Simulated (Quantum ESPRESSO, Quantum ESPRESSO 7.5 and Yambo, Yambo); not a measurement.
# CF (chair-type functionalised monolayer): G0W0 with Yambo, start to end

Wanted: ground state, empty states, screening and self-energy for CF (chair-type functionalised monolayer).

Method: PBE and many-body steps on it, plane waves, in Quantum ESPRESSO 7.5 and Yambo 5.3.0.

**What was measured.**

- Gap 3 eV: optical gap from absorption onset; lower bound for the real band gap; optical absorption spectroscopy; monolayer (highly fluorinated graphene on quartz, XeF2 at 70 C) (“Fluorographene: Two Dimensional Counterpart of Teflon”, 2010, arxiv:1006.3016).

### Step 1. Starting point

The cell holds 4 atoms: 2 C and 2 F. Its edges and angles: a = 2.607 Å, b = 2.607 Å, c = 15.000 Å, α = 90.0°, β = 90.0°, γ = 120.0°. Vacuum lies along c.

The structure was relaxed with PBE. The runs that relaxed it are not among those shown.

### Step 2. Ground state

This step: Quantum ESPRESSO 7.5; DFT, PBE, plane waves, norm-conserving pseudopotentials.

The ground-state density comes first.

pw.in reads:

```
&control
  calculation = 'scf'
  prefix = 'x'
  outdir = 'o'
  pseudo_dir = 'pseudo'
/
&system
  ibrav = 0
  nat = 4
  ntyp = 2
  ecutwfc = 74.0
  nbnd = 17
  force_symmorphic = .true.
/
&electrons
  conv_thr = 1e-10
  electron_maxstep = 80
  mixing_beta = 0.5
/
ATOMIC_SPECIES
  C 12.011 C.upf
  F 18.998 F.upf
CELL_PARAMETERS angstrom
  2.6065076832 0.0000000002 0.0000000000
  -1.3032538418 2.2573018687 0.0000000000
  0.0000000000 0.0000000000 15.0000000000
ATOMIC_POSITIONS crystal
  C 0.3333333333 0.6666666667 0.5163894685
  C 0.6666666667 0.3333333333 0.4836105315
  F 0.3333333333 0.6666666667 0.6078480406
  F 0.6666666667 0.3333333333 0.3921519594
K_POINTS automatic
  15 15 1 0 0 0
```

Command:

```
$ OMP_NUM_THREADS=1 mpirun -n 8 pw.x -nk 8 -in pw.in > pw.out
```

Log:

```text
Program PWSCF v.7.5 starts

     This program is part of the open-source Quantum ESPRESSO suite
     for quantum simulation of materials; please cite
         "P. Giannozzi et al., J. Phys.:Condens. Matter 21 395502 (2009);
         "P. Giannozzi et al., J. Phys.:Condens. Matter 29 465901 (2017);
         "P. Giannozzi et al., J. Chem. Phys. 152 154105 (2020);
     in publications or presentations arising from this work. More details at
     Message from routine setup:
     using ibrav=0 with symmetry is DISCOURAGED, use correct ibrav instead

     G-vector sticks info

     bravais-lattice index     =            0
     lattice parameter (alat)  =       4.9256  a.u.
     unit-cell volume          =     595.5751 (a.u.)^3
     number of atoms/cell      =            4
     number of atomic types    =            2
     number of electrons       =        22.00
     number of Kohn-Sham states=           17
     kinetic-energy cutoff     =      74.0000  Ry
     charge density cutoff     =     296.0000  Ry
     scf convergence threshold =      1.0E-10
     mixing beta               =       0.5000
     number of iterations used =            8  plain     mixing
     Exchange-correlation= PBE
                           (   1   4   3   4   0   0   0)

     celldm(1)=   4.925586  celldm(2)=   0.000000  celldm(3)=   0.000000
     celldm(4)=   0.000000  celldm(5)=   0.000000  celldm(6)=   0.000000

     crystal axes: (cart. coord. in units of alat)
               a(1) = (   1.000000   0.000000   0.000000 )
               a(2) = (  -0.500000   0.866025   0.000000 )
               a(3) = (   0.000000   0.000000   5.754827 )

     reciprocal axes: (cart. coord. in units 2 pi/alat)
               b(1) = (  1.000000  0.577350 -0.000000 )
               b(2) = ( -0.000000  1.154701  0.000000 )
               b(3) = (  0.000000 -0.000000  0.173767 )
     Pseudo is Norm-conserving + core correction, Zval =  4.0
     Generated using ONCVPSP code by D. R. Hamann
     Using radial grid of 1248 points,  4 beta functions with:
     Pseudo is Norm-conserving + core correction, Zval =  7.0
     Generated using ONCVPSP code by D. R. Hamann
     Using radial grid of  832 points,  5 beta functions with:
     C                 4.00    12.01100     C ( 1.00)
     F                 7.00    18.99800     F ( 1.00)

     12 Sym. Ops., with inversion, found

   Cartesian axes

     site n.     atom                  positions (alat units)
         1        C      tau(   1) = (  -0.0000000   0.5773503   2.9717319  )
         2        C      tau(   2) = (   0.5000000   0.2886751   2.7830948  )
         3        F      tau(   3) = (  -0.0000000   0.5773503   3.4980601  )
         4        F      tau(   4) = (   0.5000000   0.2886751   2.2567666  )

     number of k points=    27
                       cart. coord. in units 2pi/alat
        k(    1) = (   0.0000000   0.0000000   0.0000000), wk =   0.0088889
        k(    2) = (  -0.0000000   0.0769800   0.0000000), wk =   0.0533333
        k(    3) = (  -0.0000000   0.1539601   0.0000000), wk =   0.0533333
        k(    4) = (  -0.0000000   0.2309401   0.0000000), wk =   0.0533333
        k(    5) = (  -0.0000000   0.3079201   0.0000000), wk =   0.0533333
        k(    6) = (  -0.0000000   0.3849002   0.0000000), wk =   0.0533333
        k(    7) = (  -0.0000000   0.4618802   0.0000000), wk =   0.0533333
        k(    8) = (  -0.0000000   0.5388603   0.0000000), wk =   0.0533333
        k(    9) = (   0.0666667   0.1154701   0.0000000), wk =   0.0533333
        k(   10) = (   0.0666667   0.1924501   0.0000000), wk =   0.1066667
     [... 15 further rows ...]
        k(   26) = (   0.2666667   0.5388603   0.0000000), wk =   0.1066667
        k(   27) = (   0.3333333   0.5773503   0.0000000), wk =   0.0177778

     Dense  grid:    51425 G-vectors     FFT dimensions: (  27,  27, 160)

     Initial potential from superposition of free atoms

     starting charge      21.9999, renormalised to      22.0000
     Starting wfcs are   16 randomized atomic wfcs +    1 random wfcs

     per-process dynamical memory:    39.9 Mb

     Self-consistent Calculation

     iteration #  1     ecut=    74.00 Ry     beta= 0.50

     Threshold (ethr) on eigenvalues was too large:
     Diagonalizing with lowered threshold

     total energy              =    -122.58801253 Ry
     estimated scf accuracy    <       0.19185971 Ry

     iteration #  2     ecut=    74.00 Ry     beta= 0.50

     total energy              =    -122.60274213 Ry
     estimated scf accuracy    <       0.03626710 Ry

     iteration #  3     ecut=    74.00 Ry     beta= 0.50

     total energy              =    -122.60733810 Ry
     estimated scf accuracy    <       0.00749577 Ry

     iteration #  4     ecut=    74.00 Ry     beta= 0.50

     total energy              =    -122.60807808 Ry
     estimated scf accuracy    <       0.00021747 Ry

     iteration #  5     ecut=    74.00 Ry     beta= 0.50

     total energy              =    -122.60809884 Ry
     estimated scf accuracy    <       0.00001798 Ry

     iteration #  6     ecut=    74.00 Ry     beta= 0.50

     total energy              =    -122.60810178 Ry
     estimated scf accuracy    <       0.00000035 Ry

     iteration #  7     ecut=    74.00 Ry     beta= 0.50

     total energy              =    -122.60810188 Ry
     estimated scf accuracy    <       0.00000002 Ry

     iteration #  8     ecut=    74.00 Ry     beta= 0.50

     total energy              =    -122.60810188 Ry
     estimated scf accuracy    <          9.9E-10 Ry

     iteration #  9     ecut=    74.00 Ry     beta= 0.50

     End of self-consistent calculation

          k = 0.0000 0.0000 0.0000 (  6437 PWs)   bands (ev):

   -28.4357 -27.9356 -19.1549 -11.9588  -9.0006  -7.1582  -7.1582  -5.9923
    -5.9923  -2.8997  -2.8997   0.2999   4.4289   4.4853   4.4853   4.8910
     5.9591

          k =-0.0000 0.0770 0.0000 (  6425 PWs)   bands (ev):

   -28.3970 -27.9079 -19.0870 -11.9233  -9.0329  -7.4565  -7.2544  -6.0690
    -6.0080  -3.2047  -3.0074   0.5474   4.4744   4.6107   4.7810   5.0439
     6.0855

          k =-0.0000 0.1540 0.0000 (  6413 PWs)   bands (ev):

   -28.2855 -27.8290 -18.8836 -11.8250  -9.1456  -8.2350  -7.5166  -6.2846
    -6.0567  -3.9089  -3.2689   1.0765   4.5712   4.9672   5.5112   5.5703
     6.4544

          k =-0.0000 0.2309 0.0000 (  6410 PWs)   bands (ev):

     [... further k-points ...]

     highest occupied, lowest unoccupied level (ev):    -2.8997    0.2999

!    total energy              =    -122.60810188 Ry
     estimated scf accuracy    <          6.3E-11 Ry

     The total energy is the sum of the following terms:
     one-electron contribution =    -678.50824104 Ry
     hartree contribution      =     346.12309947 Ry
     xc contribution           =     -30.58130378 Ry
     ewald contribution        =     240.35834346 Ry

     convergence has been achieved in   9 iterations

     XML data file, charge density, pseudopotentials, collected wavefunctions

=------------------------------------------------------------------------------=
   JOB DONE.
=------------------------------------------------------------------------------=
```

It took 8.4 s on 8 MPI ranks of Arm Neoverse V1, shared host; peak memory 0.62 GiB; 67 s of CPU time.

This step gave:

* total energy: -1668.1682 eV
* gap: 3.200 eV
* k of the valence top: 0, 0, 0
* k of the conduction bottom: 0, 0, 0
* least direct gap: 3.200 eV

The gap is direct, at Γ.

### Step 3. Bands along the symmetry lines

The cheap functional maps the bands first; the places of the edges decide which points the dearer methods must see.

pw.in reads:

```
&control
  calculation = 'bands'
  prefix = 'x'
  outdir = 'o'
  pseudo_dir = 'pseudo'
/
&system
  ibrav = 0
  nat = 4
  ntyp = 2
  ecutwfc = 74.0
  nbnd = 17
  force_symmorphic = .true.
/
&electrons
  conv_thr = 1e-9
  electron_maxstep = 80
  diago_full_acc = .true.
  diago_thr_init = 5e-6
/
ATOMIC_SPECIES
  C 12.011 C.upf
  F 18.998 F.upf
CELL_PARAMETERS angstrom
  2.6065076832 0.0000000002 0.0000000000
  -1.3032538418 2.2573018687 0.0000000000
  0.0000000000 0.0000000000 15.0000000000
ATOMIC_POSITIONS crystal
  C 0.3333333333 0.6666666667 0.5163894685
  C 0.6666666667 0.3333333333 0.4836105315
  F 0.3333333333 0.6666666667 0.6078480406
  F 0.6666666667 0.3333333333 0.3921519594
K_POINTS crystal
  25
  0.00000000 0.00000000 0.00000000 1
  0.06250000 0.00000000 0.00000000 1
  0.12500000 0.00000000 0.00000000 1
  0.18750000 0.00000000 0.00000000 1
  0.25000000 0.00000000 0.00000000 1
  0.31250000 0.00000000 0.00000000 1
  0.37500000 0.00000000 0.00000000 1
  0.43750000 0.00000000 0.00000000 1
  0.50000000 0.00000000 0.00000000 1
  0.47916667 0.04166667 0.00000000 1
  0.45833333 0.08333333 0.00000000 1
  0.43750000 0.12500000 0.00000000 1
  0.41666666 0.16666666 0.00000000 1
  0.39583333 0.20833333 0.00000000 1
  0.37500000 0.25000000 0.00000000 1
  0.35416666 0.29166666 0.00000000 1
  0.33333333 0.33333333 0.00000000 1
  0.29166666 0.29166666 0.00000000 1
  0.25000000 0.25000000 0.00000000 1
  0.20833333 0.20833333 0.00000000 1
  0.16666666 0.16666666 0.00000000 1
  0.12500000 0.12500000 0.00000000 1
  0.08333333 0.08333333 0.00000000 1
  0.04166667 0.04166667 0.00000000 1
  0.00000000 0.00000000 0.00000000 1
```

Log:

```text
[banner, memory and clock lines left out]
Program PWSCF v.7.5 starts

     Atomic positions and unit cell read from directory:
     o/x.save/

     Message from routine setup:
     using ibrav=0 with symmetry is DISCOURAGED, use correct ibrav instead

     G-vector sticks info

     bravais-lattice index     =            0
     lattice parameter (alat)  =       4.9256  a.u.
     unit-cell volume          =     595.5751 (a.u.)^3
     number of atoms/cell      =            4
     number of atomic types    =            2
     number of electrons       =        22.00
     number of Kohn-Sham states=           17
     kinetic-energy cutoff     =      74.0000  Ry
     charge density cutoff     =     296.0000  Ry
     Exchange-correlation= PBE
                           (   1   4   3   4   0   0   0)

     celldm(1)=   4.925586  celldm(2)=   0.000000  celldm(3)=   0.000000
     celldm(4)=   0.000000  celldm(5)=   0.000000  celldm(6)=   0.000000

     crystal axes: (cart. coord. in units of alat)
               a(1) = (   1.000000   0.000000   0.000000 )
               a(2) = (  -0.500000   0.866025   0.000000 )
               a(3) = (   0.000000   0.000000   5.754827 )

     reciprocal axes: (cart. coord. in units 2 pi/alat)
               b(1) = (  1.000000  0.577350 -0.000000 )
               b(2) = ( -0.000000  1.154701  0.000000 )
               b(3) = (  0.000000 -0.000000  0.173767 )
     Pseudo is Norm-conserving + core correction, Zval =  4.0
     Generated using ONCVPSP code by D. R. Hamann
     Using radial grid of 1248 points,  4 beta functions with:
     Pseudo is Norm-conserving + core correction, Zval =  7.0
     Generated using ONCVPSP code by D. R. Hamann
     Using radial grid of  832 points,  5 beta functions with:
     C                 4.00    12.01100     C ( 1.00)
     F                 7.00    18.99800     F ( 1.00)

     12 Sym. Ops., with inversion, found

   Cartesian axes

     site n.     atom                  positions (alat units)
         1        C      tau(   1) = (  -0.0000000   0.5773503   2.9717319  )
         2        C      tau(   2) = (   0.5000000   0.2886751   2.7830948  )
         3        F      tau(   3) = (  -0.0000000   0.5773503   3.4980601  )
         4        F      tau(   4) = (   0.5000000   0.2886751   2.2567666  )

     number of k points=    25
                       cart. coord. in units 2pi/alat
        k(    1) = (   0.0000000   0.0000000   0.0000000), wk =   0.0800000
        k(    2) = (   0.0625000   0.0360844   0.0000000), wk =   0.0800000
        k(    3) = (   0.1250000   0.0721688   0.0000000), wk =   0.0800000
[...]
[... 13 further rows ...]
        k(   24) = (   0.0416667   0.0721688   0.0000000), wk =   0.0800000
        k(   25) = (   0.0000000   0.0000000   0.0000000), wk =   0.0800000

     Dense  grid:    51425 G-vectors     FFT dimensions: (  27,  27, 160)

     The potential is recalculated from file :
     o/x.save/charge-density

     Starting wfcs are   16 randomized atomic wfcs +    1 random wfcs

     Band Structure Calculation

     End of band structure calculation

          k = 0.0000 0.0000 0.0000 (  6437 PWs)   bands (ev):

   -28.4358 -27.9357 -19.1549 -11.9588  -9.0007  -7.1582  -7.1582  -5.9924
    -5.9924  -2.8997  -2.8997   0.2999   4.4288   4.4853   4.4853   4.8910
     5.9591

          k = 0.0625 0.0361 0.0000 (  6421 PWs)   bands (ev):

   -28.4017 -27.9113 -19.0952 -11.9276  -9.0289  -7.4215  -7.2431  -6.0598
[...]
6.0703

          k = 0.1250 0.0722 0.0000 (  6409 PWs)   bands (ev):

[...]
6.3959

[...]
k = 0.0417 0.0722 0.0000 (  6429 PWs)   bands (ev):

[...]
6.1071

          k = 0.0000 0.0000 0.0000 (  6437 PWs)   bands (ev):

   -28.4358 -27.9357 -19.1549 -11.9588  -9.0007  -7.1582  -7.1582  -5.9924
    -5.9924  -2.8997  -2.8997   0.2999   4.4288   4.4853   4.4853   4.8910
     5.9591

     XML data file, pseudopotentials, collected wavefunctions
```

The job ended after 3 s (8 MPI ranks; peak memory 0.51 GiB).

Numbers from this step:

```yaml
gap: 3.200 eV
k_of_the_valence_top: 0, 0, 0
k_of_the_conduction_bottom: 0, 0, 0
least_direct_gap: 3.200 eV
```

The gap is 3.200 eV, as in the run before at this level.

The electronic bands at the labelled points (eV, zero at the top of the highest filled band):

```tsv
point	band 8	band 9	band 10	band 11	band 12	band 13	band 14	band 15
Γ	-3.09	-3.09	0.00	0.00	3.20	7.33	7.38	7.38
halfway	-3.92	-3.31	-2.44	-0.89	4.83	7.78	9.05	9.74
M	-4.58	-4.03	-3.55	-1.41	5.46	8.73	8.98	12.68
halfway	-4.76	-3.85	-3.67	-2.16	7.38	9.14	9.53	11.82
K	-4.99	-3.63	-3.63	-2.95	8.92	8.92	11.01	12.42
halfway	-3.83	-3.81	-2.47	-1.50	5.65	8.79	9.65	9.71
Γ	-3.09	-3.09	0.00	0.00	3.20	7.33	7.38	7.38
```

### Step 4. Empty states on the mesh, 9×9×1 mesh, 71 bands

The sums over transitions need many empty states on a uniform mesh; this step solves for them.

pw.in reads:

```
&control
  calculation = 'nscf'
  prefix = 'x'
  outdir = 'o'
  pseudo_dir = 'pseudo'
/
&system
  ibrav = 0
  nat = 4
  ntyp = 2
  ecutwfc = 74.0
  nbnd = 71
  force_symmorphic = .true.
/
&electrons
  conv_thr = 1e-9
  electron_maxstep = 80
  diago_full_acc = .true.
  diago_thr_init = 5e-6
/
ATOMIC_SPECIES
  C 12.011 C.upf
  F 18.998 F.upf
CELL_PARAMETERS angstrom
  2.6065076832 0.0000000002 0.0000000000
  -1.3032538418 2.2573018687 0.0000000000
  0.0000000000 0.0000000000 15.0000000000
ATOMIC_POSITIONS crystal
  C 0.3333333333 0.6666666667 0.5163894685
  C 0.6666666667 0.3333333333 0.4836105315
  F 0.3333333333 0.6666666667 0.6078480406
  F 0.6666666667 0.3333333333 0.3921519594
K_POINTS automatic
  9 9 1 0 0 0
```

Command:

```
$ OMP_NUM_THREADS=1 mpirun -n 8 pw.x -nk 4 -in pw.in > pw.out
```

Log:

```text
[banner, memory and clock lines left out]
Program PWSCF v.7.5 starts

     Atomic positions and unit cell read from directory:
     o/x.save/

     Message from routine setup:
     using ibrav=0 with symmetry is DISCOURAGED, use correct ibrav instead

     bravais-lattice index     =            0
     lattice parameter (alat)  =       4.9256  a.u.
     unit-cell volume          =     595.5751 (a.u.)^3
     number of atoms/cell      =            4
     number of atomic types    =            2
     number of electrons       =        22.00
     number of Kohn-Sham states=           71
     kinetic-energy cutoff     =      74.0000  Ry
     charge density cutoff     =     296.0000  Ry
     Exchange-correlation= PBE
                           (   1   4   3   4   0   0   0)

     celldm(1)=   4.925586  celldm(2)=   0.000000  celldm(3)=   0.000000
     celldm(4)=   0.000000  celldm(5)=   0.000000  celldm(6)=   0.000000

     crystal axes: (cart. coord. in units of alat)
               a(1) = (   1.000000   0.000000   0.000000 )
               a(2) = (  -0.500000   0.866025   0.000000 )
               a(3) = (   0.000000   0.000000   5.754827 )

     reciprocal axes: (cart. coord. in units 2 pi/alat)
               b(1) = (  1.000000  0.577350 -0.000000 )
               b(2) = ( -0.000000  1.154701  0.000000 )
               b(3) = (  0.000000 -0.000000  0.173767 )
     Pseudo is Norm-conserving + core correction, Zval =  4.0
     Generated using ONCVPSP code by D. R. Hamann
     Using radial grid of 1248 points,  4 beta functions with:
     Pseudo is Norm-conserving + core correction, Zval =  7.0
     Generated using ONCVPSP code by D. R. Hamann
     Using radial grid of  832 points,  5 beta functions with:
     C                 4.00    12.01100     C ( 1.00)
     F                 7.00    18.99800     F ( 1.00)

     12 Sym. Ops., with inversion, found

   Cartesian axes

     site n.     atom                  positions (alat units)
         1        C      tau(   1) = (  -0.0000000   0.5773503   2.9717319  )
         2        C      tau(   2) = (   0.5000000   0.2886751   2.7830948  )
         3        F      tau(   3) = (  -0.0000000   0.5773503   3.4980601  )
         4        F      tau(   4) = (   0.5000000   0.2886751   2.2567666  )

     number of k points=    12
                       cart. coord. in units 2pi/alat
        k(    1) = (   0.0000000   0.0000000   0.0000000), wk =   0.0246914
        k(    2) = (  -0.0000000   0.1283001   0.0000000), wk =   0.1481481
        k(    3) = (  -0.0000000   0.2566001   0.0000000), wk =   0.1481481
[...]
k(   11) = (   0.2222222   0.5132002   0.0000000), wk =   0.2962963
        k(   12) = (   0.3333333   0.5773503   0.0000000), wk =   0.0493827

     Dense  grid:    51425 G-vectors     FFT dimensions: (  27,  27, 160)

     The potential is recalculated from file :
     o/x.save/charge-density

     Starting wfcs are   16 randomized atomic wfcs +   55 random wfcs

     Band Structure Calculation

     End of band structure calculation

          k = 0.0000 0.0000 0.0000 (  6437 PWs)   bands (ev):

   -28.4358 -27.9357 -19.1549 -11.9588  -9.0007  -7.1582  -7.1582  -5.9924
    -5.9924  -2.8997  -2.8997   0.2999   4.4288   4.4853   4.4853   4.8910
     5.9591   7.5618   8.7863   9.4532  11.1366  11.8383  12.2503  14.7641
[...]
38.2360  38.4249  38.4249  38.9614  38.9614  39.9279  40.6015

          k =-0.0000 0.1283 0.0000 (  6411 PWs)   bands (ev):

[...]
39.8933  40.0896  40.1108  40.1449  40.2840  40.9225  41.1742

          k =-0.0000 0.2566 0.0000 (  6400 PWs)   bands (ev):

[...]
33.4055  33.6287  33.6574  34.0242  35.0918  35.4498  35.6186  36.6332
    37.5161  37.8562  38.3722  38.8442  38.9353  39.7996  40.0016  40.3305
    40.8206  41.0490  41.1758  41.8774  42.1027  42.6022  42.9713

          k =-0.0000 0.3849 0.0000 (  6394 PWs)   bands (ev):

     [... further k-points ...]

     highest occupied, lowest unoccupied level (ev):    -2.8997    0.2999

     XML data file, pseudopotentials, collected wavefunctions
```

Elapsed: 6.3 s, on 8 MPI ranks; peak memory 0.53 GiB.

This step gave:

* gap: 3.200 eV
* k of the valence top: 0, 0, 0
* k of the conduction bottom: 0, 0, 0
* least direct gap: 3.200 eV
* k points computed: 12
* lowest point of the top converged band, above the valence top: 43.50 eV

On this mesh the gap is 3.200 eV.

(Part 1 of 2 ends here.)

[Paths, hosts, dates, memory and timing lines, banners, echoed tables and standing remarks are left out of the program output.]

[Logs are printed without paths, hosts, clocks, repeated set-up lines and the standing remarks that a program may print on its own settings, such as how far it seeks lower states.]

[Runs of the session that timed out or met a known fault of the program may be left out.]

[Hosts, paths, dates, database ids (printed as entryN), source tags and the programs' standing remarks are cut or masked in the printed files.]
